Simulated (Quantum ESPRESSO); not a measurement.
# TiO2 (Rutile): the gap against the share of exact exchange, part 2 of 3

How does the gap of TiO2 (Rutile) depend on the share of exact exchange in a hybrid functional?

Quantum ESPRESSO 7.5; DFT PBE, scalar-relativistic, plane waves, PseudoDojo norm-conserving pseudopotentials, table sr-pbe-0.4.1-standard (the session's first sound run).

So far, gap on the ground-state mesh (eV): step 2 (ground state) 1.92.

### 3. Hybrid run, α = 0.01

A share α of the semilocal exchange (in the screened form, of its short-range part) is replaced by exact exchange; cell, mesh and files are the same in all hybrid runs, which are listed by α.

This step: DFT HSE-type hybrid, scalar-relativistic, plane waves, PseudoDojo norm-conserving pseudopotentials, table sr-pbe-0.4.1-standard (Quantum ESPRESSO 7.5).

scf.in

```
 &control
    calculation='scf',
    prefix='x',
    outdir='./tmp',
    pseudo_dir='./pseudo',
    tprnfor=.false.,
    tstress=.false.,
 /
 &system
    ibrav=0,
    nat=6,
    ntyp=2,
    ecutwfc=84.0,
    input_dft='hse',
    occupations='fixed',
    nbnd=26,
    nqx1=2,
    nqx2=2,
    nqx3=2,
    ecutfock=126,
    exx_fraction=0.01,
 /
 &electrons
    conv_thr=1.0d-08,
    mixing_beta=0.7,
    electron_maxstep=100,
 /
ATOMIC_SPECIES
 Ti     47.8670  Ti.upf
 O      15.9990  O.upf
CELL_PARAMETERS angstrom
     4.592200000    0.000000000    0.000000000
     0.000000000    4.592200000    0.000000000
     0.000000000    0.000000000    2.957400000
ATOMIC_POSITIONS crystal
 Ti     0.000000000   0.000000000   0.000000000
 Ti     0.500000000   0.500000000   0.500000000
 O      0.304960000   0.304960000   0.000000000
 O      0.195040000   0.804960000   0.500000000
 O      0.695040000   0.695040000   0.000000000
 O      0.804960000   0.195040000   0.500000000
K_POINTS automatic
 4 4 4 0 0 0
```

Launch:

```bash
$ OMP_NUM_THREADS=1 mpirun -n 4 pw.x -nk 4 -in scf.in > scf.out
```

Log:

```text
[banner, memory and clock lines left out]
Program PWSCF v.7.5

     IMPORTANT: XC functional enforced from input :
     Exchange-correlation= HSE
                           (   1   4  12   4   0   0   0)
     EXX-fraction              =        0.25
     Any further DFT definition will be discarded
     Please, verify this is what you really want

     EXX fraction changed:   0.01
     Message from routine setup :
     BEWARE: nonlinear core correction is not consistent with hybrid XC
     Message from routine setup:
     using ibrav=0 with symmetry is DISCOURAGED, use correct ibrav instead

     EXX: q-point mesh:     2    2    2
     EXX: setup a grid of 64 q-points centered on each k-point
     (k+q)-points:
   0.0000000   0.0000000   0.0000000         1    1
   0.0000000   0.0000000  -0.7763914         3    1
   0.0000000  -0.5000000   0.0000000         7    1
   0.0000000  -0.5000000  -0.7763914         9    1
  -0.5000000   0.0000000   0.0000000         7    5
  -0.5000000   0.0000000   0.7763914         9    5
  -0.5000000  -0.5000000   0.0000000        16    1
  -0.5000000  -0.5000000  -0.7763914        18    1
   0.0000000   0.0000000   0.3881957         2    1
  -0.0000000  -0.0000000  -0.3881957         2   -1
   0.0000000  -0.5000000   0.3881957         8    1
   0.0000000   0.5000000  -0.3881957         8   -1
   0.5000000   0.0000000   0.3881957         8   -5
  -0.5000000   0.0000000  -0.3881957         8    5
  -0.5000000  -0.5000000   0.3881957        17    1
   0.5000000   0.5000000  -0.3881957        17   -1
[...]
0.2500000  -0.5000000   0.3881957        14    1
   0.2500000  -0.5000000  -0.3881957        14   -2
   0.2500000   0.0000000   0.3881957         5   -6
   0.2500000   0.0000000  -0.3881957         5    5
  -0.2500000   0.5000000   0.3881957        14    2
  -0.2500000   0.5000000  -0.3881957        14   -1
  -0.2500000   0.0000000   0.3881957         5   -5
  -0.2500000   0.0000000  -0.3881957         5    6

     G-vector sticks info

     bravais-lattice index     =            0
     lattice parameter (alat)  =       8.6780  a.u.
     unit-cell volume          =     420.8703 (a.u.)^3
     number of atoms/cell      =            6
     number of atomic types    =            2
     number of electrons       =        48.00
     number of Kohn-Sham states=           26
     kinetic-energy cutoff     =      84.0000  Ry
     charge density cutoff     =     336.0000  Ry
     cutoff for Fock operator  =     126.0000  Ry
     scf convergence threshold =      1.0E-08
     mixing beta               =       0.7000
     number of iterations used =            8  plain     mixing
     Exchange-correlation= HSE
                           (   1   4  12   4   0   0   0)
     EXX-fraction              =        0.01

     celldm(1)=   8.678000  celldm(2)=   0.000000  celldm(3)=   0.000000
     celldm(4)=   0.000000  celldm(5)=   0.000000  celldm(6)=   0.000000

     crystal axes: (cart. coord. in units of alat)
               a(1) = (   1.000000   0.000000   0.000000 )
               a(2) = (   0.000000   1.000000   0.000000 )
               a(3) = (   0.000000   0.000000   0.644005 )

     reciprocal axes: (cart. coord. in units 2 pi/alat)
               b(1) = (  1.000000  0.000000  0.000000 )
               b(2) = (  0.000000  1.000000  0.000000 )
               b(3) = (  0.000000  0.000000  1.552783 )

     PseudoPot. # 1 for Ti read from file:
     ./pseudo/Ti.upf
     Pseudo is Norm-conserving + core correction, Zval = 12.0
     Using radial grid of 1586 points,  6 beta functions with:
                l(1) =   0
                l(2) =   0
                l(3) =   1
                l(4) =   1
                l(5) =   2
                l(6) =   2

     PseudoPot. # 2 for O  read from file:
     ./pseudo/O.upf
     Pseudo is Norm-conserving + core correction, Zval =  6.0
     Using radial grid of  936 points,  5 beta functions with:
                l(1) =   0
                l(2) =   0
                l(3) =   1
                l(4) =   1
                l(5) =   2

     atomic species   valence    mass     pseudopotential
     Ti               12.00    47.86700     Ti( 1.00)
     O                 6.00    15.99900     O ( 1.00)

     16 Sym. Ops., with inversion, found ( 8 have fractional translation)

   Cartesian axes

     site n.     atom                  positions (alat units)
         1        Ti     tau(   1) = (   0.0000000   0.0000000   0.0000000  )
         2        Ti     tau(   2) = (   0.5000000   0.5000000   0.3220025  )
         3        O      tau(   3) = (   0.3049600   0.3049600   0.0000000  )
         4        O      tau(   4) = (   0.1950400   0.8049600   0.3220025  )
         5        O      tau(   5) = (   0.6950400   0.6950400   0.0000000  )
         6        O      tau(   6) = (   0.8049600   0.1950400   0.3220025  )

     number of k points=    18
                       cart. coord. in units 2pi/alat
        k(    1) = (   0.0000000   0.0000000   0.0000000), wk =   0.0312500
        k(    2) = (   0.0000000   0.0000000   0.3881957), wk =   0.0625000
        k(    3) = (   0.0000000   0.0000000  -0.7763914), wk =   0.0312500
        k(    4) = (   0.0000000   0.2500000   0.0000000), wk =   0.1250000
        k(    5) = (   0.0000000   0.2500000   0.3881957), wk =   0.2500000
        k(    6) = (   0.0000000   0.2500000  -0.7763914), wk =   0.1250000
        k(    7) = (   0.0000000  -0.5000000   0.0000000), wk =   0.0625000
        k(    8) = (   0.0000000  -0.5000000   0.3881957), wk =   0.1250000
        k(    9) = (   0.0000000  -0.5000000  -0.7763914), wk =   0.0625000
        k(   10) = (   0.2500000   0.2500000   0.0000000), wk =   0.1250000
        k(   11) = (   0.2500000   0.2500000   0.3881957), wk =   0.2500000
        k(   12) = (   0.2500000   0.2500000  -0.7763914), wk =   0.1250000
        k(   13) = (   0.2500000  -0.5000000   0.0000000), wk =   0.1250000
        k(   14) = (   0.2500000  -0.5000000   0.3881957), wk =   0.2500000
        k(   15) = (   0.2500000  -0.5000000  -0.7763914), wk =   0.1250000
        k(   16) = (  -0.5000000  -0.5000000   0.0000000), wk =   0.0312500
        k(   17) = (  -0.5000000  -0.5000000   0.3881957), wk =   0.0625000
        k(   18) = (  -0.5000000  -0.5000000  -0.7763914), wk =   0.0312500

     Dense  grid:    43841 G-vectors     FFT dimensions: (  54,  54,  36)

     EXX: ACE will be initialized later

     Initial potential from superposition of free atoms

     starting charge      47.9968, renormalised to      48.0000
     Starting wfcs are   36 randomized atomic wfcs

     per-process dynamical memory:    44.7 Mb

[...]
!    total energy              =    -370.42020512 Ry
[...]
convergence has been achieved in  22 iterations

     Using ACE for calculation of exact exchange

     EXX grid:    10055 G-vectors     FFT dimensions: (  32,  32,  20)
     ACE projected onto    26 (nbndproj) and applied to    26 (nbnd) bands

     EXX: now go back to refine exchange calculation

     per-process dynamical memory:   610.5 Mb

     Self-consistent Calculation

[...]
c_bands:  3 eigenvalues not converged
     c_bands:  2 eigenvalues not converged
[...]
total energy              =    -370.31305304 Ry
[...]
iteration #  4     ecut=    84.00 Ry     beta= 0.70
     Davidson diagonalization with overlap
     ethr =  4.83E-08,  avg # of iterations =  5.3

     total energy              =    -370.31306960 Ry
     estimated scf accuracy    <       0.00000731 Ry

     iteration #  5     ecut=    84.00 Ry     beta= 0.70
     Davidson diagonalization with overlap
     ethr =  1.52E-08,  avg # of iterations =  1.6

     total energy              =    -370.31306928 Ry
     estimated scf accuracy    <       0.00000199 Ry

     iteration #  6     ecut=    84.00 Ry     beta= 0.70
     Davidson diagonalization with overlap
     ethr =  4.14E-09,  avg # of iterations =  5.1

     total energy              =    -370.31306997 Ry
     estimated scf accuracy    <       0.00000012 Ry

     iteration #  7     ecut=    84.00 Ry     beta= 0.70
     Davidson diagonalization with overlap
     ethr =  2.50E-10,  avg # of iterations =  4.1

     total energy              =    -370.31306998 Ry
     estimated scf accuracy    <       0.00000004 Ry

     iteration #  8     ecut=    84.00 Ry     beta= 0.70
     Davidson diagonalization with overlap
     ethr =  9.00E-11,  avg # of iterations =  5.1

     End of self-consistent calculation

          k = 0.0000 0.0000 0.0000 (  5481 PWs)   bands (ev):

[...]
k = 0.0000 0.0000 0.3882 (  5464 PWs)   bands (ev):

[...]
k = 0.0000 0.0000-0.7764 (  5488 PWs)   bands (ev):

[...]
k = 0.0000 0.2500 0.0000 (  5455 PWs)   bands (ev):

[...]
k = 0.0000 0.2500 0.3882 (  5471 PWs)   bands (ev):

[...]
k = 0.0000 0.2500-0.7764 (  5500 PWs)   bands (ev):

[...]
k = 0.0000-0.5000 0.0000 (  5478 PWs)   bands (ev):

[...]
k = 0.0000-0.5000 0.3882 (  5466 PWs)   bands (ev):

[...]
k = 0.0000-0.5000-0.7764 (  5500 PWs)   bands (ev):

[...]
k = 0.2500 0.2500 0.0000 (  5476 PWs)   bands (ev):

[...]
k = 0.2500 0.2500 0.3882 (  5467 PWs)   bands (ev):

[...]
k = 0.2500 0.2500-0.7764 (  5486 PWs)   bands (ev):

[...]
k = 0.2500-0.5000 0.0000 (  5482 PWs)   bands (ev):

[...]
k = 0.2500-0.5000 0.3882 (  5478 PWs)   bands (ev):

[...]
k = 0.2500-0.5000-0.7764 (  5464 PWs)   bands (ev):

[...]
k =-0.5000-0.5000 0.0000 (  5444 PWs)   bands (ev):

[...]
k =-0.5000-0.5000 0.3882 (  5500 PWs)   bands (ev):

[...]
k =-0.5000-0.5000-0.7764 (  5472 PWs)   bands (ev):

[...]
highest occupied, lowest unoccupied level (ev):     9.1279   11.0968

!    total energy              =    -370.31306999 Ry
     estimated scf accuracy    <          7.0E-09 Ry

     convergence has been achieved in   8 iterations

     Using ACE for calculation of exact exchange
     ACE projected onto    26 (nbndproj) and applied to    26 (nbnd) bands

     total energy              =    -370.31307042 Ry
     Harris-Foulkes estimate   =    -370.31307043 Ry
     est. exchange err (dexx)  =       0.00000043 Ry
     - averaged Fock potential =       0.93743225 Ry
     + Fock energy (ACE)       =      -0.46873286 Ry

     EXX: now go back to refine exchange calculation

     per-process dynamical memory:   602.3 Mb

     Self-consistent Calculation

     iteration #  1     ecut=    84.00 Ry     beta= 0.70
     Davidson diagonalization with overlap
     ethr =  9.00E-11,  avg # of iterations =  2.9

     total energy              =    -370.31307042 Ry
     estimated scf accuracy    <       0.00000001 Ry

     iteration #  2     ecut=    84.00 Ry     beta= 0.70
     Davidson diagonalization with overlap
     ethr =  2.69E-11,  avg # of iterations =  6.2

     total energy              =    -370.31307042 Ry
     estimated scf accuracy    <       0.00000005 Ry

     iteration #  3     ecut=    84.00 Ry     beta= 0.70
     Davidson diagonalization with overlap
     ethr =  2.69E-11,  avg # of iterations =  5.2

     End of self-consistent calculation

          k = 0.0000 0.0000 0.0000 (  5481 PWs)   bands (ev):

[...]
k = 0.0000 0.0000 0.3882 (  5464 PWs)   bands (ev):

[...]
k = 0.0000 0.0000-0.7764 (  5488 PWs)   bands (ev):

[...]
k = 0.0000 0.2500 0.0000 (  5455 PWs)   bands (ev):

[...]
k = 0.0000 0.2500 0.3882 (  5471 PWs)   bands (ev):

[...]
k = 0.0000 0.2500-0.7764 (  5500 PWs)   bands (ev):

[...]
k = 0.0000-0.5000 0.0000 (  5478 PWs)   bands (ev):

[...]
k = 0.0000-0.5000 0.3882 (  5466 PWs)   bands (ev):

[...]
k = 0.0000-0.5000-0.7764 (  5500 PWs)   bands (ev):

[...]
k = 0.2500 0.2500 0.0000 (  5476 PWs)   bands (ev):

[...]
k = 0.2500 0.2500 0.3882 (  5467 PWs)   bands (ev):

[...]
11.4881  11.8722

          k = 0.2500 0.2500-0.7764 (  5486 PWs)   bands (ev):

[...]
11.3193  11.9923

          k = 0.2500-0.5000 0.0000 (  5482 PWs)   bands (ev):

[...]
11.4993  11.4993

          k = 0.2500-0.5000 0.3882 (  5478 PWs)   bands (ev):

[...]
11.8825  11.8826

          k = 0.2500-0.5000-0.7764 (  5464 PWs)   bands (ev):

[...]
11.3906  11.3906

          k =-0.5000-0.5000 0.0000 (  5444 PWs)   bands (ev):

[...]
-8.4315  -8.4315  -7.3053  -7.3053   3.5592   3.5592   5.2050   5.2050
     6.2682   6.2682   6.9453   6.9453   7.8072   7.8072   8.0621   8.0621
    11.1374  11.1374

          k =-0.5000-0.5000 0.3882 (  5500 PWs)   bands (ev):

   -47.8848 -47.8848 -24.1881 -24.1881 -24.1336 -24.1336 -24.0046 -24.0046
    -7.9748  -7.9748  -7.5486  -7.5486   4.1865   4.1865   4.4628   4.4628
     6.3323   6.3323   7.1895   7.1895   7.3447   7.3447   7.7664   7.7664
    11.9102  11.9102

          k =-0.5000-0.5000-0.7764 (  5472 PWs)   bands (ev):

   -47.8631 -47.8631 -24.4099 -24.4099 -24.0386 -24.0386 -24.0251 -24.0251
    -7.7950  -7.7950  -7.5052  -7.5052   4.3946   4.3946   4.5448   4.5448
     5.5807   5.5807   6.3925   6.3925   7.8491   7.8491   8.4471   8.4471
    11.8128  11.8128

     highest occupied, lowest unoccupied level (ev):     9.1280   11.0965

!    total energy              =    -370.31307043 Ry
     estimated scf accuracy    <          6.5E-10 Ry

     convergence has been achieved in   3 iterations

     Using ACE for calculation of exact exchange
     ACE projected onto    26 (nbndproj) and applied to    26 (nbnd) bands

!!   total energy              =    -370.31307043 Ry
     Harris-Foulkes estimate   =    -370.31307043 Ry
     est. exchange err (dexx)  =          1.4E-10 Ry
     - averaged Fock potential =       0.93746599 Ry
     + Fock energy (ACE)       =      -0.46873313 Ry

     EXX self-consistency reached

     XML data file, charge density, pseudopotentials, collected wavefunctions
```

It took 57 s on 4 MPI ranks of AMD EPYC 7R43, shared host; peak memory 0.62 GiB; 3.8 min of CPU time.

Numbers from this step:

- free energy: -5038.3660 eV
- energy per atom: -839.7277 eV
- gap on the mesh of this run: 1.969 eV

At α = 0.01 the gap is 1.969 eV.

### 4. Hybrid run, α = 0.05

The geometry of step 3 again, with the exact exchange changed.

Edit scf.in of step 3 so:

```diff
@@ -20,3 +20,3 @@
     ecutfock=126,
-    exx_fraction=0.01,
+    exx_fraction=0.05,
  /
```

Log:

```text
[banner, memory and clock lines left out]
Program PWSCF v.7.5

     IMPORTANT: XC functional enforced from input :
     Exchange-correlation= HSE
                           (   1   4  12   4   0   0   0)
     EXX-fraction              =        0.25
     Any further DFT definition will be discarded
     Please, verify this is what you really want

     EXX fraction changed:   0.05
     Message from routine setup :
     BEWARE: nonlinear core correction is not consistent with hybrid XC
[...]
estimated scf accuracy    <          1.6E-09 Ry

     convergence has been achieved in   3 iterations

     Using ACE for calculation of exact exchange
     ACE projected onto    26 (nbndproj) and applied to    26 (nbnd) bands

!!   total energy              =    -369.88559944 Ry
     Harris-Foulkes estimate   =    -369.88559944 Ry
     est. exchange err (dexx)  =          2.2E-09 Ry
     - averaged Fock potential =       4.68863127 Ry
     + Fock energy (ACE)       =      -2.34431749 Ry

     EXX self-consistency reached

     XML data file, charge density, pseudopotentials, collected wavefunctions
```

Wall time 76 s (4 MPI ranks); peak memory 0.62 GiB.

At α = 0.05 the gap is 2.208 eV, +239 meV from α = 0.01.

### 5. Hybrid run, α = 0.1

Against step 4, at the same geometry, the exact exchange changes.

Edit scf.in of step 4 so:

```diff
@@ -20,3 +20,3 @@
     ecutfock=126,
-    exx_fraction=0.05,
+    exx_fraction=0.1,
  /
```

Log:

```text
[banner, memory and clock lines left out]
Program PWSCF v.7.5

     IMPORTANT: XC functional enforced from input :
     Exchange-correlation= HSE
                           (   1   4  12   4   0   0   0)
     EXX-fraction              =        0.25
     Any further DFT definition will be discarded
     Please, verify this is what you really want

     EXX fraction changed:   0.10
     Message from routine setup :
     BEWARE: nonlinear core correction is not consistent with hybrid XC
[...]
estimated scf accuracy    <          2.0E-09 Ry

     convergence has been achieved in   3 iterations

     Using ACE for calculation of exact exchange
     ACE projected onto    26 (nbndproj) and applied to    26 (nbnd) bands

!!   total energy              =    -369.35363501 Ry
     Harris-Foulkes estimate   =    -369.35363501 Ry
     est. exchange err (dexx)  =          6.9E-09 Ry
     - averaged Fock potential =       9.38053819 Ry
     + Fock energy (ACE)       =      -4.69027316 Ry

     EXX self-consistency reached

     XML data file, charge density, pseudopotentials, collected wavefunctions
```

Wall time 85 s (4 MPI ranks); peak memory 0.62 GiB.

At α = 0.1 the gap is 2.516 eV, +308 meV from α = 0.05.

### 6. Hybrid run, α = 0.15

Against step 5, at the same geometry, the exact exchange changes.

Edit scf.in of step 5 so:

```diff
@@ -20,3 +20,3 @@
     ecutfock=126,
-    exx_fraction=0.1,
+    exx_fraction=0.15,
  /
```

Log:

```text
[banner, memory and clock lines left out]
Program PWSCF v.7.5

     IMPORTANT: XC functional enforced from input :
     Exchange-correlation= HSE
                           (   1   4  12   4   0   0   0)
     EXX-fraction              =        0.25
     Any further DFT definition will be discarded
     Please, verify this is what you really want

     EXX fraction changed:   0.15
     Message from routine setup :
     BEWARE: nonlinear core correction is not consistent with hybrid XC
[...]
estimated scf accuracy    <          5.7E-09 Ry

     convergence has been achieved in   1 iterations

     Using ACE for calculation of exact exchange
     ACE projected onto    26 (nbndproj) and applied to    26 (nbnd) bands

!!   total energy              =    -368.82426437 Ry
     Harris-Foulkes estimate   =    -368.82426438 Ry
     est. exchange err (dexx)  =          9.0E-09 Ry
     - averaged Fock potential =      14.07573593 Ry
     + Fock energy (ACE)       =      -7.03786741 Ry

     EXX self-consistency reached

     XML data file, charge density, pseudopotentials, collected wavefunctions
```

Run time: 94 s. Hardware: 4 MPI ranks; peak memory 0.62 GiB.

At α = 0.15 the gap is 2.830 eV, +314 meV from α = 0.1.

### 7. Hybrid run, α = 0.2

The geometry of step 6 again, with the exact exchange changed.

Edit scf.in of step 6 so:

```diff
@@ -20,3 +20,3 @@
     ecutfock=126,
-    exx_fraction=0.15,
+    exx_fraction=0.2,
  /
```

Log:

```text
[banner, memory and clock lines left out]
Program PWSCF v.7.5

     IMPORTANT: XC functional enforced from input :
     Exchange-correlation= HSE
                           (   1   4  12   4   0   0   0)
     EXX-fraction              =        0.25
     Any further DFT definition will be discarded
     Please, verify this is what you really want

     EXX fraction changed:   0.20
     Message from routine setup :
     BEWARE: nonlinear core correction is not consistent with hybrid XC
[...]
estimated scf accuracy    <          4.4E-10 Ry

     convergence has been achieved in   3 iterations

     Using ACE for calculation of exact exchange
     ACE projected onto    26 (nbndproj) and applied to    26 (nbnd) bands

!!   total energy              =    -368.29743929 Ry
     Harris-Foulkes estimate   =    -368.29743929 Ry
     est. exchange err (dexx)  =          9.7E-09 Ry
     - averaged Fock potential =      18.77418390 Ry
     + Fock energy (ACE)       =      -9.38710043 Ry

     EXX self-consistency reached

     XML data file, charge density, pseudopotentials, collected wavefunctions
```

Wall time 1.9 min (4 MPI ranks); peak memory 0.62 GiB.

At α = 0.2 the gap is 3.148 eV, +319 meV from α = 0.15.

[end of part 2 of 3]

[Launcher and loader lines and one remark on files are left out of these logs.]

[Logs are printed without paths, hosts, clocks, repeated set-up lines and the standing remarks that a program may print on its own settings, such as how far it seeks lower states.]

[Hosts, paths, dates, database ids (printed as entryN), source tags and the programs' standing remarks are cut or masked in the printed files.]
